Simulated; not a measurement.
**Li2O (Fm-3m): V_O-Pb_Li, q = +3**

Aim: the structure, spin and electronic states of V_O-Pb_Li in Li2O (Fm-3m) with charge +3. The model is a cell of 81 host atoms with 1 site emptied and Pb put on another atom's site.

Program: an electronic-structure code. Level of theory: plane-wave PAW DFT, PBEsol; relaxation and single points of a defect supercell at fixed charge in a uniform background. Results are calculated unless marked as measured.

## (1) The structure

The cell holds 80 atoms: 53 Li, 26 O and 1 Pb. Cell: a = 9.712 Å, b = 9.712 Å, c = 9.712 Å, α = 60.0°, β = 60.0°, γ = 60.0°. It derives from Li2O (space group Fm-3m). Nearest the centre at fractional (0.625, 0.292, 0.625): Pb31 at 0.99 Å, Li62 at 1.90 Å, Li68 at 1.90 Å, Li44 at 1.90 Å, Li58 at 2.49 Å, O63 at 2.49 Å, Li40 at 2.49 Å, O45 at 2.49 Å. The cell carries charge +3.

Known beforehand: the electronic dielectric constant, 2.94, and the static one, 7.44, from a response run on this crystal (DFPT, PBEsol) at that run's own cell.

The cell's shortest repeat is 9.7 Å.

## (2) Geometry, PBEsol

Random displacements of about 0.05 Å break the site symmetry at the start, so that the relaxation can reach a distorted minimum if there is one. Forces are taken at one point at (¼, ¼, ¼). The cell holds 3 electrons fewer than the neutral one, with a uniform background that keeps it neutral on the whole.

Input file qp3.relax/input.yaml:

```yaml
crystal:
  lattice:
    - [0.0, 6.86718926, 6.86718926]
    - [6.86718926, 0.0, 6.86718926]
    - [6.86718926, 6.86718926, 0.0]
  atoms:
    - { symbol: Li, position: [0.25, 0.25, 0.25] }
    - { symbol: Li, position: [0.08333333, 0.08333333, 0.08333333] }
    - { symbol: O, position: [0.0, 0.0, 0.0] }
    - { symbol: Li, position: [0.25, 0.25, 0.58333333] }
    - { symbol: Li, position: [0.08333333, 0.08333333, 0.41666667] }
    - { symbol: O, position: [0.0, 0.0, 0.33333333] }
    - { symbol: Li, position: [0.25, 0.25, 0.91666667] }
    - { symbol: Li, position: [0.08333333, 0.08333333, 0.75] }
    - { symbol: O, position: [0.0, 0.0, 0.66666667] }
    - { symbol: Li, position: [0.25, 0.58333333, 0.25] }
    - { symbol: Li, position: [0.08333333, 0.41666667, 0.08333333] }
    - { symbol: O, position: [0.0, 0.33333333, 0.0] }
    - { symbol: Li, position: [0.25, 0.58333333, 0.58333333] }
    - { symbol: Li, position: [0.08333333, 0.41666667, 0.41666667] }
    - { symbol: O, position: [0.0, 0.33333333, 0.33333333] }
    - { symbol: Li, position: [0.25, 0.58333333, 0.91666667] }
    - { symbol: Li, position: [0.08333333, 0.41666667, 0.75] }
    - { symbol: O, position: [0.0, 0.33333333, 0.66666667] }
    - { symbol: Li, position: [0.25, 0.91666667, 0.25] }
    - { symbol: Li, position: [0.08333333, 0.75, 0.08333333] }
    - { symbol: O, position: [0.0, 0.66666667, 0.0] }
    - { symbol: Li, position: [0.25, 0.91666667, 0.58333333] }
    - { symbol: Li, position: [0.08333333, 0.75, 0.41666667] }
    - { symbol: O, position: [0.0, 0.66666667, 0.33333333] }
    - { symbol: Li, position: [0.25, 0.91666667, 0.91666667] }
    - { symbol: Li, position: [0.08333333, 0.75, 0.75] }
    - { symbol: O, position: [0.0, 0.66666667, 0.66666667] }
    - { symbol: Li, position: [0.58333333, 0.25, 0.25] }
    - { symbol: Li, position: [0.41666667, 0.08333333, 0.08333333] }
    - { symbol: O, position: [0.33333333, 0.0, 0.0] }
    - { symbol: Pb, position: [0.58333333, 0.25, 0.58333333] }
    - { symbol: Li, position: [0.41666667, 0.08333333, 0.41666667] }
    - { symbol: O, position: [0.33333333, 0.0, 0.33333333] }
    - { symbol: Li, position: [0.58333333, 0.25, 0.91666667] }
    - { symbol: Li, position: [0.41666667, 0.08333333, 0.75] }
    - { symbol: O, position: [0.33333333, 0.0, 0.66666667] }
    - { symbol: Li, position: [0.58333333, 0.58333333, 0.25] }
    - { symbol: Li, position: [0.41666667, 0.41666667, 0.08333333] }
    - { symbol: O, position: [0.33333333, 0.33333333, 0.0] }
    - { symbol: Li, position: [0.58333333, 0.58333333, 0.58333333] }
    - { symbol: Li, position: [0.41666667, 0.41666667, 0.41666667] }
    - { symbol: O, position: [0.33333333, 0.33333333, 0.33333333] }
    - { symbol: Li, position: [0.58333333, 0.58333333, 0.91666667] }
    - { symbol: Li, position: [0.41666667, 0.41666667, 0.75] }
    - { symbol: O, position: [0.33333333, 0.33333333, 0.66666667] }
    - { symbol: Li, position: [0.58333333, 0.91666667, 0.25] }
    - { symbol: Li, position: [0.41666667, 0.75, 0.08333333] }
    - { symbol: O, position: [0.33333333, 0.66666667, 0.0] }
    - { symbol: Li, position: [0.58333333, 0.91666667, 0.58333333] }
    - { symbol: Li, position: [0.41666667, 0.75, 0.41666667] }
    - { symbol: O, position: [0.33333333, 0.66666667, 0.33333333] }
    - { symbol: Li, position: [0.58333333, 0.91666667, 0.91666667] }
    - { symbol: Li, position: [0.41666667, 0.75, 0.75] }
    - { symbol: O, position: [0.33333333, 0.66666667, 0.66666667] }
    - { symbol: Li, position: [0.91666667, 0.25, 0.25] }
    - { symbol: Li, position: [0.75, 0.08333333, 0.08333333] }
    - { symbol: O, position: [0.66666667, 0.0, 0.0] }
    - { symbol: Li, position: [0.91666667, 0.25, 0.58333333] }
    - { symbol: Li, position: [0.75, 0.08333333, 0.41666667] }
    - { symbol: O, position: [0.66666667, 0.0, 0.33333333] }
    - { symbol: Li, position: [0.91666667, 0.25, 0.91666667] }
    - { symbol: Li, position: [0.75, 0.08333333, 0.75] }
    - { symbol: O, position: [0.66666667, 0.0, 0.66666667] }
    - { symbol: Li, position: [0.91666667, 0.58333333, 0.25] }
    - { symbol: Li, position: [0.75, 0.41666667, 0.08333333] }
    - { symbol: O, position: [0.66666667, 0.33333333, 0.0] }
    - { symbol: Li, position: [0.91666667, 0.58333333, 0.58333333] }
    - { symbol: Li, position: [0.75, 0.41666667, 0.41666667] }
    - { symbol: O, position: [0.66666667, 0.33333333, 0.33333333] }
    - { symbol: Li, position: [0.91666667, 0.58333333, 0.91666667] }
    - { symbol: Li, position: [0.75, 0.41666667, 0.75] }
    - { symbol: Li, position: [0.91666667, 0.91666667, 0.25] }
    - { symbol: Li, position: [0.75, 0.75, 0.08333333] }
    - { symbol: O, position: [0.66666667, 0.66666667, 0.0] }
    - { symbol: Li, position: [0.91666667, 0.91666667, 0.58333333] }
    - { symbol: Li, position: [0.75, 0.75, 0.41666667] }
    - { symbol: O, position: [0.66666667, 0.66666667, 0.33333333] }
    - { symbol: Li, position: [0.91666667, 0.91666667, 0.91666667] }
    - { symbol: Li, position: [0.75, 0.75, 0.75] }
    - { symbol: O, position: [0.66666667, 0.66666667, 0.66666667] }
  host:
    repeats: [3, 3, 3]
    atoms:
      - { symbol: Li, position: [0.75, 0.75, 0.75] }
      - { symbol: Li, position: [0.25, 0.25, 0.25] }
      - { symbol: O, position: [0.0, 0.0, 0.0] }
total_charge: 3
basis:
  ecutwfc: 420
  xc_grid: 2
hamiltonian:
  xc: pbesol
  pseudopotentials: { kind: paw, paw: { folder: soft_1 }, xc_functional: pbe }
kpoints:
  mp_grid: { grid: [1, 1, 1], shift: [0.25, 0.25, 0.25] }
scf:
  occupations: { method: fixed }
  max_iter: 60
output:
  forces: true
  charged_corrections:
    epsilon: 2.94
    static_epsilon: 7.44
    defect_position: [0.625, 0.291667, 0.625]
relax:
  f_tol: 0.02
  max_steps: 80
  random_displacement: { amplitude: 0.05, seed: 6911 }
checkpoint:
  write: "../qp3.relax.run"
  compress: false
  write_wavefunctions: true
  write_every: 100000
```

Launch:

```bash
dft run input.yaml --threads 4 --pin off --max-ram 7536MiB --backend cpu --events-out ev --progress --plain --runs-dir out
```

Numbers of over 12 decimals in the logs are rounded to 6 here.

The program printed:

```text
[... repeated set-up lines and file paths are left out, and long positions are rounded to six places ...]
Engine: dft, aarch64-unknown-linux-gnu
Pseudopotentials: kind: paw
Pseudopotential: Li, paw, valence charge 3, recommended cutoff 420 eV (normal), soft_1/Li.paw
Pseudopotential: O, paw, valence charge 6, recommended cutoff 420 eV (normal), soft_1/O.paw
Pseudopotential: Pb, paw, valence charge 14, recommended cutoff 420 eV (normal), soft_1/Pb.paw
Functional definition: PBEsol
  exchange = pbesol_x
  correlation = pbesol_c
Crystal: 80 atoms, lattice volume = 647.690 Å³
Basis set: ecut = 420 eV, 12627 PW (Γ), exchange–correlation on 144×144×144 points (8 copies of the dense FFT grid, shifted against one another)
Bands: 243, of which v1, the nominal top of the filled ones, is band 163 counted from 1 (162 counted from 0)
Symmetry: 1 space group operations
k-points: 1
Non-local potential: Li, projectors of the file, l = 0: 3, l = 1: 2, l = 2: 1
Non-local potential: O, projectors of the file, l = 0: 2, l = 1: 2, l = 2: 1
Non-local potential: Pb, projectors of the file, l = 0: 2, l = 1: 2, l = 2: 2, l = 3: 1
PAW form: soft (Blöchl's): semilocal exchange-correlation on the pseudo side does not see the compensation charge
PAW frozen core: O, regenerated for the run's functional, and the local potential with it (the file was generated under x = pbe(κ = 0.804, μ = 0.219515), c = pbe(β = 0.066725))
PAW frozen core: Pb, regenerated for the run's functional, and the local potential with it (the file was generated under x = pbe(κ = 0.804, μ = 0.219515), c = pbe(β = 0.066725))
PAW one-centre angular grid: Li, 110 points (default); XC on 64 Gauss nodes
PAW one-centre angular grid: O, 110 points (default); XC on 64 Gauss nodes
PAW one-centre angular grid: Pb, 590 points (default); XC on 64 Gauss nodes
Initial density: superposition of atomic densities (chi_scale 0.1, normalization cell, long waves kept (reshape's long-wave potential 0.17 eV rms))
Initial wavefunctions: pseudopotential atomic-orbital guess
Functional: x = pbesol(κ = 0.804, μ = 0.123457), c = pbesol(β = 0.046)
SCF iter   1: F=—  HF=-37185.347833 eV  |F-HF|=—  |Δ(HF+E_count)|=         —  Δρ=5.64e-2  dr2=2.05e1  ethr=3.10e-3  ⟨swp⟩=5.0  Hψ=748  notcnv=0  defer=77
preconditioner: auto → Resta (q_TF=auto, 2.433 Å⁻¹)  ε∞=2.9  [insulator: Δε(μ)=2.987 eV  Ē_g=15.898 eV  n_scr=168 (ndim 8)  ℏωp=21.6 eV  f_vac=0.000  ε∞_Penn≈2.9]
SCF iter   2: F=—  HF=-37183.607396 eV  |F-HF|=—  |Δ(HF+E_count)|=    1.74e0  Δρ=3.39e-2  dr2=5.82e0  ethr=3.10e-3  ⟨swp⟩=3.0  Hψ=364  notcnv=0  defer=76
SCF iter   3: F=—  HF=-37184.216749 eV  |F-HF|=—  |Δ(HF+E_count)|=   6.09e-1  Δρ=2.09e-2  dr2=2.70e0  ethr=1.79e-3  ⟨swp⟩=3.0  Hψ=367  notcnv=0  defer=78
SCF iter   4: F=—  HF=-37183.715777 eV  |F-HF|=—  |Δ(HF+E_count)|=   5.01e-1  Δρ=3.60e-3  dr2=8.24e-2  ethr=8.27e-4  ⟨swp⟩=4.0  Hψ=284  notcnv=0  defer=78
SCF iter   5: F=—  HF=-37183.726867 eV  |F-HF|=—  |Δ(HF+E_count)|=   1.11e-2  Δρ=1.68e-3  dr2=1.58e-2  ethr=2.53e-5  ⟨swp⟩=3.0  Hψ=381  notcnv=0  defer=78
SCF iter   6: F=—  HF=-37183.727391 eV  |F-HF|=—  |Δ(HF+E_count)|=   5.25e-4  Δρ=7.52e-4  dr2=2.95e-3  ethr=4.85e-6  ⟨swp⟩=3.0  Hψ=351  notcnv=0  defer=78
SCF iter   7: F=—  HF=-37183.727945 eV  |F-HF|=—  |Δ(HF+E_count)|=   5.54e-4  Δρ=1.76e-4  dr2=1.32e-4  ethr=9.05e-7  ⟨swp⟩=2.0  Hψ=279  notcnv=0  defer=78
SCF iter   8: F=—  HF=-37183.728094 eV  |F-HF|=—  |Δ(HF+E_count)|=   1.48e-4  Δρ=8.52e-5  dr2=3.96e-5  ethr=4.04e-8  ⟨swp⟩=3.0  Hψ=281  notcnv=0  defer=78
SCF iter   9: F=-37183.728094 eV  HF=-37183.728094 eV  |F-HF|=5.63e-7  |Δ(HF+E_count)|=   9.77e-8  Δρ=2.15e-5  dr2=2.48e-6  ethr=3.07e-9  ⟨swp⟩=4.0  Hψ=724  notcnv=0
SCF 1 converged in 9 iterations: F = -37183.728094 eV  dr2 = 2.48e-6
  greatest PAW one-centre occupation: 1.000 electrons in one spin orbital (limit 2), on the Li atom at site 34 (counted from 0), in its partial waves of l = 0
relax step   1: F+E_penalty+E_count = -37183.72809447 eV  Δ(F+E_penalty+E_count) = +0.000e0 eV  max|allowed force component| = 5.624e0 eV/Å  Δτ_max = 0.0000 Å  (9 SCF iters, dr2 threshold 1.00e-5 eV, accepted)
[... the SCF cycles and remarks between the steps are left out from here to the last step ...]
relax step   2: F+E_penalty+E_count = -37188.14688172 eV  Δ(F+E_penalty+E_count) = -4.419e0 eV  max|allowed force component| = 2.038e0 eV/Å  Δτ_max = 0.1962 Å  (7 SCF iters, dr2 threshold 1.00e-4 eV, accepted)
relax step   3: F+E_penalty+E_count = -37189.94233124 eV  Δ(F+E_penalty+E_count) = -1.795e0 eV  max|allowed force component| = 5.202e-1 eV/Å  Δτ_max = 0.1992 Å  (6 SCF iters, dr2 threshold 1.00e-4 eV, accepted)
relax step   4: F+E_penalty+E_count = -37190.40708049 eV  Δ(F+E_penalty+E_count) = -4.647e-1 eV  max|allowed force component| = 2.226e-1 eV/Å  Δτ_max = 0.2000 Å  (6 SCF iters, dr2 threshold 1.76e-5 eV, accepted)
relax step   5: F+E_penalty+E_count = -37190.46997317 eV  Δ(F+E_penalty+E_count) = -6.289e-2 eV  max|allowed force component| = 9.613e-2 eV/Å  Δτ_max = 0.0980 Å  (7 SCF iters, dr2 threshold 3.23e-6 eV, accepted)
relax step   6: F+E_penalty+E_count = -37190.47173280 eV  Δ(F+E_penalty+E_count) = -1.760e-3 eV  max|allowed force component| = 7.194e-3 eV/Å  Δτ_max = 0.0075 Å  (5 SCF iters, dr2 threshold 1.69e-6 eV, accepted)
iter 1 solved again at ethr=1.86e-10 eV; its pass at ethr=3.10e-3 eV (dr2=6.07e-7 eV) is discarded
SCF iter   1: F=—  HF=-37190.471841 eV  |F-HF|=—  |Δ(HF+E_count)|=         —  Δρ=1.09e-5  dr2=6.04e-7  ethr=1.86e-10  ⟨swp⟩=1.0  Hψ=560  notcnv=0  defer=74
SCF iter   2: F=—  HF=-37190.471733 eV  |F-HF|=—  |Δ(HF+E_count)|=   1.07e-4  Δρ=4.17e-6  dr2=9.41e-8  ethr=3.07e-11  ⟨swp⟩=3.0  Hψ=742  notcnv=0
SCF iter   3: F=-37190.471733 eV  HF=-37190.471733 eV  |F-HF|=1.32e-8  |Δ(HF+E_count)|=   4.86e-9  Δρ=2.06e-6  dr2=2.63e-8  ethr=2.89e-11  ⟨swp⟩=2.0  Hψ=559  notcnv=0
SCF 7 converged in 3 iterations: F = -37190.471733 eV  dr2 = 2.63e-8
relax step   7: F+E_penalty+E_count = -37190.47173313 eV  Δ(F+E_penalty+E_count) = -3.309e-7 eV  max|allowed force component| = 7.277e-3 eV/Å  Δτ_max = 0.0000 Å  (3 SCF iters, accepted)
NSCF: frozen V_eff on 1 k-points
the band table was solved once a step of the walk had ended and its energy, with any forces and stress, was formed, with the checks that follow a solve (1186 applications of the Hamiltonian). They found nothing against the state; [...]
SCF converged after 3 iterations
Free energy (F): -37190.471733 eV
Harris-Foulkes:  -37190.471733 eV  (|F-HF|=1.32e-8)
Internal energy: -37190.471733 eV  (E = F + TS)
E sigma→0 (E₀):  -37190.471733 eV
Fermi energy:    3.372302 eV
--- Per-component energies (eV) ---
  E_band       = -4499.591693
  E_kinetic    = 5615.823789
  E_local      = -16189.204904  (includes V_loc(G=0)·N_el)
  E_nonlocal   = 662.224544
  E_hartree    = 5421.066322
  E_xc         = -2545.107157
  E_vxc        = -3151.878267  (∫ρ·V_xc dr)
  E_paw        = -15529.179550  (= ΣΔE_a)
  E_vpaw       = -2278.725445  (= ΣTr[D̂ρ^β])
  E_aug_tail   = 0.035093  (compensation charges beyond the density's cutoff)
  E_ewald      = -14627.109527
  E_core_change = 0.979656  (= ΣΔE_core)
  E_smearing   = -0.000000  (= −TS)
  E_closure    = 0.000000  (closes the sum)
  E_deformation_potential = 54.337873  (in the stress; not in F)
  Σ components = -37190.471733   (vs F -37190.471733, Δ=0.00e0)
--- Forces (eV/Å), atoms counted from 1 ---
  atom   1  Li     0.00010972    -0.00250859     0.00014264
  atom   2  Li    -0.00042311    -0.00000084     0.00004615
  [... 28 atoms left out ...]
  atom  31  Pb    -0.00272398    -0.00270116    -0.00237066
  [... 2 atoms left out ...]
  atom  34  Li    -0.00334556    -0.00366385     0.00168325
  [... 5 atoms left out ...]
  atom  40  Li    -0.00377395     0.00162231    -0.00361254
  [... 3 atoms left out ...]
  atom  44  Li     0.00705026    -0.00158946    -0.00108822
  atom  45  O      0.00134808    -0.00071546    -0.00062521
  [... 12 atoms left out ...]
  atom  58  Li     0.00146863    -0.00369841    -0.00368743
  [... 3 atoms left out ...]
  atom  62  Li    -0.00112976     0.00727707    -0.00132058
  atom  63  O     -0.00110964     0.00208705    -0.00093305
  [... 4 atoms left out ...]
  atom  68  Li    -0.00122594    -0.00113345     0.00727517
  atom  69  O     -0.00072830    -0.00101856     0.00174957
  [... 11 atoms left out ...]
  max |Σ_I F_I| component: 3.83e-5 eV/Å
--- Charged-cell corrections in eV (Makov–Payne, q = +3.000 e, ε = 7.440) ---
  F (periodic)     = -37190.471733  (uncorrected; the corrections below are reported, never added to it)
  E_corr1          = +2.907426  (monopole, q²α_M/2εL)
  F Makov-Payne    = -37187.564307  (F + E_corr1; no measured alignment; for a localised charge, not one spread in a band: unchecked)
  no potential alignment in this run, which stands beside a crystal: run the host's input off dft write-host-input, and read the two finished runs by dft place-levels (neither reads a slab, a wire or a sheet, whose cell leaves a vacuum)
--- Band table (eV) ---
  k-point 0: bands = ["-39.0405", "-39.0371", "-39.0371", "-38.8648", [... 235 left out ...] "16.5066", "16.5069", "16.5864", "16.5868"]
--- Relaxed structure (7 steps of the walk, 7 accepted, 0 SCFs on fresh bases) ---
  F+E_penalty+E_count = -37190.47173313 eV   max|allowed force component| = 7.277e-3 eV/Å
  atoms:
    - { symbol: Li, position: [0.250508, 0.249074, 0.251050] }
    - { symbol: Li, position: [0.083779, 0.075892, 0.084310] }
    [... 28 atoms left out ...]
    - { symbol: Pb, position: [0.605927, 0.273465, 0.606442] }
    [... 2 atoms left out ...]
    - { symbol: Li, position: [0.571878, 0.239377, 0.946080] }
    [... 5 atoms left out ...]
    - { symbol: Li, position: [0.571856, 0.613107, 0.572386] }
    [... 3 atoms left out ...]
    - { symbol: Li, position: [0.340995, 0.448946, 0.781952] }
    - { symbol: O, position: [0.334692, 0.333869, 0.666856] }
    [... 12 atoms left out ...]
    - { symbol: Li, position: [0.945582, 0.239404, 0.572362] }
    [... 3 atoms left out ...]
    - { symbol: Li, position: [0.781439, 0.008523, 0.781920] }
    - { symbol: O, position: [0.666344, 0.002232, 0.666838] }
    [... 4 atoms left out ...]
    - { symbol: Li, position: [0.781417, 0.448968, 0.341501] }
    - { symbol: O, position: [0.666345, 0.333869, 0.335202] }
    [... 11 atoms left out ...]
```

Run time: 43 s. Hardware: 4 threads of Arm Neoverse V2, shared host; peak memory 1.3 GiB.

Step by step:

| step | energy less that of the first step (eV) | largest force component (eV/Å) |
| --- | --- | --- |
| 1 | 0.0000 | 5.6243 |
| 2 | -4.4188 | 2.0376 |
| 3 | -6.2142 | 0.5202 |
| 4 | -6.6790 | 0.2226 |
| 5 | -6.7419 | 0.0961 |
| 6 | -6.7436 | 0.0072 |
| 7 | -6.7436 | 0.0073 |

The atoms that moved most (Å, from the sites as typed, ahead of the random displacement, the mean shift of all atoms taken out):

```csv
atom,dx,dy,dz,length
Li44,0.437,-0.298,-0.298,0.608
Li62,-0.298,0.437,-0.298,0.608
Li68,-0.298,-0.298,0.437,0.607
Pb31,0.316,0.316,0.316,0.547
Li71,0.155,0.156,0.156,0.269
Li34,0.125,0.125,-0.152,0.233
Li40,0.125,-0.152,0.125,0.233
Li58,-0.152,0.125,0.125,0.233
```

The largest force component ends at 0.0073 eV/Å, within the tolerance of 0.02 eV/Å. The energy fell by 6.74 eV, counted from the randomly displaced start.

The atoms nearest to the centre after the run:

| atom | distance (Å) |
| --- | --- |
| Pb31 | 0.443 |
| O63 | 2.474 |
| O69 | 2.476 |
| Li62 | 2.478 |
| O45 | 2.479 |
| Li68 | 2.481 |
| Li44 | 2.485 |
| Li58 | 2.702 |
| Li34 | 2.705 |
| Li40 | 2.707 |

(Continued in part 2 of 2.)

[Logs are printed without paths, hosts, clocks, repeated set-up lines and the standing remarks that a program may print on its own settings, such as how far it seeks lower states.]

[Hosts, paths, dates, database ids (printed as entryN), source tags and the programs' standing remarks are cut or masked in the printed files.]

[A defect's name tells the site on which it was built; relaxed atoms can leave that site.]

[For some hosts the program warned that the k-mesh of the response run may be too coarse for force constants and the static dielectric constant; such warnings are not shown here.]
